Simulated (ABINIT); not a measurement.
An input for ABINIT 10.8.3 (SnS2 (Berndtite-2T)):

```
acell 3*1.0 Angstrom
rprim 
  3.639000000016 -0.000000000004 0.000000000000
  -1.819500000005 3.151466444388 0.000000000000
  0.000000000000 0.000000000000 5.868000000000
ntypat 2
znucl 50 16
natom 3
typat 1 2 2
xred 
  0.000000000000 0.000000000000 0.000000000000
  0.333333333333 0.666666666667 0.250000000000
  0.666666666667 0.333333333333 0.750000000000
pp_dirpath "pseudos"
pseudos "Sn.upf, S.upf"
ecut 38
ngkpt 3 3 2
nshiftk 1
shiftk 0 0 0
kptopt 1
chksymbreak 0
istwfk *1
occopt 1
irdwfk 1
optdriver 4
nband 143
gwcalctyp 28
ecutsigx 38
symsigma 0
nkptgw 6
kptgw 
  0.0000000000 0.0000000000 0.0000000000
  0.3333333333 0.0000000000 0.0000000000
  0.3333333333 0.3333333333 0.0000000000
  0.0000000000 0.0000000000 0.5000000000
  0.3333333333 0.0000000000 0.5000000000
  0.3333333333 0.3333333333 0.5000000000
bdgw 
  12 24
  12 24
  12 24
  12 24
  12 24
  12 24
ecuteps 6.1
irdscr 1
ppmodel 1
irdqps 1
rhoqpmix 0.3
indata_prefix "in"
outdata_prefix "out"
tmpdata_prefix "tmp"
```

The database entry behind the starting cell differs from later determinations by our own check (c about 0.5 % short), so it need not match the best structure at ambient conditions.

```sh
OMP_NUM_THREADS=1 mpirun -n 8 abinit run.abi > log
```

**Question.** How long will it take on 8 MPI ranks of Arm Neoverse V2, shared host, and how much memory?

It took 43 s; on shared hardware allow 21 s to 86 s. Peak host memory was 2.1 GiB.

[Paths, hosts, dates, memory and timing lines, banners, echoed tables and standing remarks are left out of the program output.]

[Logs are printed without paths, hosts, clocks, repeated set-up lines and the standing remarks that a program may print on its own settings, such as how far it seeks lower states.]

[Runs of the session that timed out or met a known fault of the program may be left out.]

[Hosts, paths, dates, database ids (printed as entryN), source tags and the programs' standing remarks are cut or masked in the printed files.]

[G0W0 gaps are taken among the corrected bands and points alone; a level outside them can change the order at an edge.]

[Where the unnamed code stands beside ABINIT at settings called matched, ABINIT's density can come from a denser mesh and the files from another edition; pairs whose starting gaps differed by over 0.03 eV were left out, so agreement reads better than it is.]
